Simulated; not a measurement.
# Charge state 0 of Ti_i (4-fold void) in TiO2 (Pbcn), part 2 of 2

Aim: the structure, spin and electronic states of Ti_i (4-fold void) in TiO2 (Pbcn) with charge 0. The model is a cell of 96 host atoms with 1 Ti put in.

Plane-wave PAW DFT, r2SCAN; relaxation and single points of a defect supercell.

So far: Set-up; Geometry, r2SCAN.

## (3) Levels and charges at this geometry

Level of this step: plane-wave PAW DFT, r2SCAN; single point of a neutral defect supercell on the structure relaxed with r2SCAN; PAW set soft_1.

Defect states can disperse in a cell of this size, so the energy is taken again at a 2×2×2 shifted mesh, on the relaxed structure. This run also reports how far each state near the gap is spread.

The sampling is now a 2×2×2 shifted mesh.

q0.point/input.yaml reads:

```yaml
crystal:
  checkpoint: "../q0.relax.run"
  host: checkpoint
basis:
  ecutwfc: 500
  xc_grid: 2
hamiltonian:
  xc: r2scan
  pseudopotentials: { kind: paw, paw: { folder: soft_1 } }
kpoints:
  mp_grid: { grid: [2, 2, 2], shift: [0.5, 0.5, 0.5] }
scf:
  occupations: { method: fermi_dirac, width: 0.01 }
  max_iter: 60
output:
  forces: true
  eigenvalues: true
  charged_corrections:
    epsilon: [8.12, 6.56, 7.66]
    static_epsilon: [96.87, 32.6, 88.33]
    defect_position: [0.312369, 0.062218, 0.378465]
  eigenstates: { localisation: true }
  populations: true
  band_densities: [{ bands: [v1, v1] }, { bands: [c1, c1] }]
  write_density: true
  write_potential: true
  volumetric_format: npy
  elf: true
checkpoint:
  read: "../q0.relax.run"
  write: "../q0.point.run"
  compress: false
  write_wavefunctions: false
  write_every: 100000
```

Launch:

```sh
$ dft run input.yaml --threads 5 --pin off --max-ram 37683MiB --backend cuda --events-out ev --progress --plain --runs-dir out
```

Numbers of over 12 decimals in the logs are rounded to 6 here.

The log of the run:

```text
[...]
crystal.checkpoint: the structure is that of <dir>, a `relax` run, at its step 8: its result, under r2scan at a charge of 0 e; 97 atoms read, 0 with a starting moment; crystal.structure_sha256 for this input is
[...]
GPU FFT provider: cuFFT
GPU libraries: cuBLAS 13.8.2, cuFFT 12.4.0, cuSOLVER 12.3.4
Crystal: 97 atoms, lattice volume = 981.528 Å³
Basis set: ecut = 500 eV, 24899 PW (Γ), exchange–correlation on 144×162×144 points (8 copies of the dense FFT grid, shifted against one another)
Bands: 487, of which v1, the nominal top of the filled ones, is band 390 counted from 1 (389 counted from 0)
Symmetry: 1 space group operations
[...]
k-points: 4 of 8 (time reversal used)
[...]
Stability of the state it starts from, as read at its close in the unpolarized treatment: not read negative (Ritz values of 1 − χ₀K, real part plus size of imaginary part, from 1.1 to 1.3, by its mixing steps under no symmetry)
[...]
GPU buffer pool allocated for 419904 grid points (all kernels)
[...]
SCF iter  11: F=-119187.101305 eV  HF=-119187.101305 eV  |F-HF|=5.71e-8  |Δ(HF+E_count)|=   2.09e-8  Δρ=1.70e-6  dr2=6.24e-8  dr2_τ=8.06e-10  ethr=1.28e-11  ⟨swp⟩=11.0  Hψ=12478  notcnv=0
SCF 1 converged in 11 iterations: F = -119187.101305 eV  dr2 = 6.24e-8
[...]
SCF converged after 11 iterations
Free energy (F): -119187.101305 eV
[...]
Internal energy: -119187.099532 eV  (E = F + TS)
E sigma→0 (E₀):  -119187.100418 eV
Entropy (-TS):   -0.001773 eV (-0.018 meV/atom)
Fermi energy:    12.022013 eV
[...]
--- Forces (eV/Å), atoms counted from 1 ---
  atom   1  Ti    -0.01602203     0.00203706    -0.01517254
  atom   2  Ti     0.01844071     0.03142478    -0.02433753
  [... 6 atoms left out ...]
  atom   9  O      0.02259110     0.02706106    -0.00376345
  atom  10  O      0.02804346     0.00087830    -0.00977427
  [... 1 atom left out ...]
  atom  12  O     -0.01624821    -0.02569626     0.00153109
  [... 2 atoms left out ...]
  atom  15  Ti     0.00816094     0.01640600    -0.00385166
  [... 7 atoms left out ...]
  atom  23  O     -0.00587545    -0.03986003    -0.02224390
  [... 1 atom left out ...]
  atom  25  Ti     0.07870256    -0.06717911    -0.00431600
  [... 4 atoms left out ...]
  atom  30  O     -0.00378982     0.01214865     0.04570311
  atom  31  O     -0.02597400    -0.02470355     0.05299423
  [... 20 atoms left out ...]
  atom  52  Ti    -0.03871069     0.01724664    -0.01020450
  [... 44 atoms left out ...]
  atom  97  Ti    -0.00647823     0.04244514     0.00834663
  max |Σ_I F_I| component: 2.69e-3 eV/Å
--- Band table (eV) ---
[...]
[... further k-points left out ...]
--- Löwdin populations: 97 sites ---
  site symbol       q [e]
     0     Ti     10.5316
     1     Ti     10.5153
  [... 6 atoms left out ...]
     8      O      6.7533
     9      O      6.7601
  [... 1 atom left out ...]
    11      O      6.7538
  [... 2 atoms left out ...]
    14     Ti     10.5814
  [... 7 atoms left out ...]
    22      O      6.7590
  [... 1 atom left out ...]
    24     Ti     10.6810
  [... 4 atoms left out ...]
    29      O      6.7326
    30      O      6.7324
  [... 20 atoms left out ...]
    51     Ti     10.6103
  [... 44 atoms left out ...]
    96     Ti     10.9289
  spilling = 0.003223 (of n_electrons = 780.000000)
--- Band densities, each state counted as filled ---
  window                                       electrons  max residual (eV)  cut levels
  bands: [v1, v1]                               2.000000             2.7e-9           0
  bands: [c1, c1]                               2.000000             2.5e-7           0
```

Wall time 10 s (1 × NVIDIA H100 80GB HBM3 with 5 threads of AMD EPYC 7R13 (Zen 3), shared host); peak memory 2.9 GiB.

In the SCF lines HF is the Harris–Foulkes energy and dr2 the Hartree energy of the density residual, in eV; the loop may stop once dr2 is under the threshold and the program's other checks hold. Hψ counts applications of the Hamiltonian.

Under r2SCAN at a 2×2×2 shifted mesh the largest force component on this structure is 0.09 eV/Å.

From eigenstates.tsv, first k-point; energies on the run's zero. The participation number counts the atoms that a state is spread over, of 97; bands count from 0.

| spin | band | energy (eV) | occupation | participation | largest share on | share |
| --- | --- | --- | --- | --- | --- | --- |
| both | 384 | 8.603 | 2.00 | 47.3 | O72 | 0.05 |
| both | 385 | 8.643 | 2.00 | 41.5 | O34 | 0.05 |
| both | 386 | 8.651 | 2.00 | 36.2 | O47 | 0.06 |
| both | 387 | 8.720 | 2.00 | 53.8 | O93 | 0.03 |
| both | 388 | 11.462 | 2.00 | 11.8 | Ti97 | 0.21 |
| both | 389 | 11.956 | 2.00 | 18.3 | Ti25 | 0.14 |
| both | 390 | 12.074 | 0.01 | 32.9 | Ti39 | 0.05 |
| both | 391 | 12.104 | 0.00 | 32.0 | Ti28 | 0.06 |
| both | 392 | 12.115 | 0.00 | 38.1 | Ti50 | 0.05 |
| both | 393 | 12.130 | 0.00 | 35.2 | Ti13 | 0.07 |
| both | 394 | 12.142 | 0.00 | 38.2 | Ti73 | 0.05 |

Under r2SCAN at the first k-point of a 2×2×2 shifted mesh, the highest filled state is spread over 18 of 97 atoms, and the lowest empty one, 0.12 eV above it, is spread over 33 of 97 atoms.

Valence electrons by atom (Löwdin), nearest atoms first, with the excess over far atoms of the same element, which can also hold differences between inequivalent host sites (the log counts sites from 0):

| atom | distance from the centre (Å) | electrons | excess |
| --- | --- | --- | --- |
| Ti97 | 0.57 | 10.929 | 0.413 |
| O23 | 1.68 | 6.759 | 0.051 |
| O9 | 1.70 | 6.753 | 0.046 |
| O31 | 1.74 | 6.732 | 0.025 |
| Ti52 | 1.98 | 10.610 | 0.095 |
| O12 | 2.28 | 6.754 | 0.046 |
| O30 | 2.40 | 6.733 | 0.025 |
| O10 | 2.40 | 6.760 | 0.052 |

Smooth density of the highest filled band in the ac plane at fractional y = 0.062, through the centre, with atoms of Ti and O within 0.45 Å of it.

Ten steps, logarithmic in the rise over the least value, from '_' (0.00 Å⁻³) to '@' (0.20 Å⁻³), each cell a mean:
```
________________________......____________________
--....________________..::==--..________________::
++--..______________..::====--..______________::==
==::..______________..::====..______________..--++
::____________________......________________..::--
________________________________________________..
__________________________________________________
____..________......__________..__________________
________......__....______________________________
________::--::__....__....__________________..____
______..::----....------::..________________..____
______::==++==::..::----::::..____________________
..__..--++####--__..__..::--::__________________..
::____::**@@@@++::::..__--==::______________::----
--::....--%%@@%%--....::==++++==..________..==++++
--....::--**@@@@**..__..--====--..________..::--++
--____....--%%@@**--____..--..________________::==
::::....__::++**++::__________________________..::
::----::....====--..____________..______________..
..::..::..__----::..__________..__________________
______....__..::..________________________________
______......______________________________________
________....________..______________________..____
__________________________________________________
```
Columns run along a (9.1 Å), rows up along c (9.8 Å). Atoms in or near the plane, at fractional coordinates: Ti at (0.97, 0.38), O at (0.12, 0.21), O at (0.39, 0.04), Ti at (0.00, 0.87), O at (0.11, 0.71), O at (0.38, 0.54), Ti at (0.53, 0.37), O at (0.62, 0.20), O at (0.89, 0.04), Ti at (0.50, 0.88), O at (0.61, 0.71), O at (0.88, 0.55), Ti at (0.25, 0.38).

Smooth density of the lowest empty band in the ac plane at fractional y = 0.062, through the centre, with atoms of Ti and O within 0.45 Å of it.

Ten steps, logarithmic in the rise over the least value, from '0' (0.00 × 1e-2 Å⁻³) to '9' (1.59 × 1e-2 Å⁻³), each cell a mean:
```
2211000001224321000001222
7542100002378754200001247
9853100013589975200002479
9852100012468863100002478
7521000001235521100001346
2243000000111144200000112
1465311110001256420000000
0245421110001134421111000
0012331010011001222111000
0001232112321000012102210
0000222135530000012113421
1100111135420111001001322
3200112112212432100001223
5210136521125763100002466
7310157621137885200002688
7311267510126886200001468
4111124310024543100001256
1133211110012222100000122
0355422210001134200110010
1244312321000013311210000
1111102331000001101211000
1100110233210000111123311
1000121145531000011024552
1100011014541000000012552
```
Columns run along a (9.1 Å), rows up along c (9.8 Å). Atoms in or near the plane, at fractional coordinates: Ti at (0.97, 0.38), O at (0.12, 0.21), O at (0.39, 0.04), Ti at (0.00, 0.87), O at (0.11, 0.71), O at (0.38, 0.54), Ti at (0.53, 0.37), O at (0.62, 0.20), O at (0.89, 0.04), Ti at (0.50, 0.88), O at (0.61, 0.71), O at (0.88, 0.55), Ti at (0.25, 0.38).

Valence density in the ac plane at fractional y = 0.062, through the centre, with atoms of Ti and O within 0.45 Å of it. It is the smooth field of the valence electrons, not physical close to the nuclei.

Ten even steps from '0' (0 e/Å³) to '9' (10 e/Å³), each cell a mean:
```
0000000001100000000000100
3100000000013200000000002
7400000000038620000000016
6300000000025410000000015
1000000000001100000000001
0122100000000012100000000
0156200000000036410000000
0144200000000024300000000
0001000000000001000000000
0000000012100000000002310
0000000026510000000015630
0000000025410000000013420
0000000001100000000000100
2000024200002310000000024
6100169610015851000000158
4100147510014741000000036
0000011100001110000000001
0023100000000012100000000
0156300000000026510000000
0134200000000025410000000
0000000000000001100000000
0000000012200000000001210
0000000026520000000014641
0000000014410000000003530
```
Columns run along a (9.1 Å), rows up along c (9.8 Å). Atoms in or near the plane, at fractional coordinates: Ti at (0.97, 0.38), O at (0.12, 0.21), O at (0.39, 0.04), Ti at (0.00, 0.87), O at (0.11, 0.71), O at (0.38, 0.54), Ti at (0.53, 0.37), O at (0.62, 0.20), O at (0.89, 0.04), Ti at (0.50, 0.88), O at (0.61, 0.71), O at (0.88, 0.55), Ti at (0.25, 0.38).

## (4) Results

```yaml
charge: 0
total_moment: none, the run has no spin polarisation
energy_over_the_lowest_state_of_this_charge_uncorrected: 0.08 eV
energy_gained_in_the_first_finished_relaxation_of_this_state_as_set_up: 10.70 eV, from the start as set up
largest_displacement_from_the_places_given_at_the_start: 0.57 Å
neighbours_of_ti97: O 1.96, O 1.96, O 1.99, O 1.99, O 1.99, O 2.00 Å
highest_filled_state_at_the_first_k_point: spread over 18 of 97 atoms
lowest_empty_state_at_the_first_k_point: 0.12 eV above it, spread over 33 of 97 atoms
```

In words: At charge 0 the cell relaxes by 10.70 eV from its start (a figure that depends in part on that start) in its first finished relaxation; after the last one (r2SCAN) atoms stand up to 0.57 Å from the places given at the start; at the first k-point the highest filled state is spread over 18 of 97 atoms and the lowest empty one lies 0.12 eV above it. place-levels (r2SCAN) holds charge 0 at 2 μB (lowest) and 0 μB (0.08 eV over the lowest), and puts (+1/0) at 3.08 eV above the valence top, with a gap of 3.05 eV. Another run of this charge, with another spin or start, lies 0.08 eV lower under r2SCAN at a 2×2×2 shifted mesh, a margin that sampling or further relaxation can turn. The energy fell by 10.701 eV from the randomly displaced start; against the sites as typed, Ti97 ends farthest off, by 0.57 Å. Keep in mind: r2SCAN makes the gap too small and tends to spread out bound carriers.

[Logs are printed without paths, hosts, clocks, repeated set-up lines and the standing remarks that a program may print on its own settings, such as how far it seeks lower states.]

[Hosts, paths, dates, database ids (printed as entryN), source tags and the programs' standing remarks are cut or masked in the printed files.]

[A defect's name tells the site on which it was built; relaxed atoms can leave that site.]

[For some hosts the program warned that the k-mesh of the response run may be too coarse for force constants and the static dielectric constant; such warnings are not shown here.]
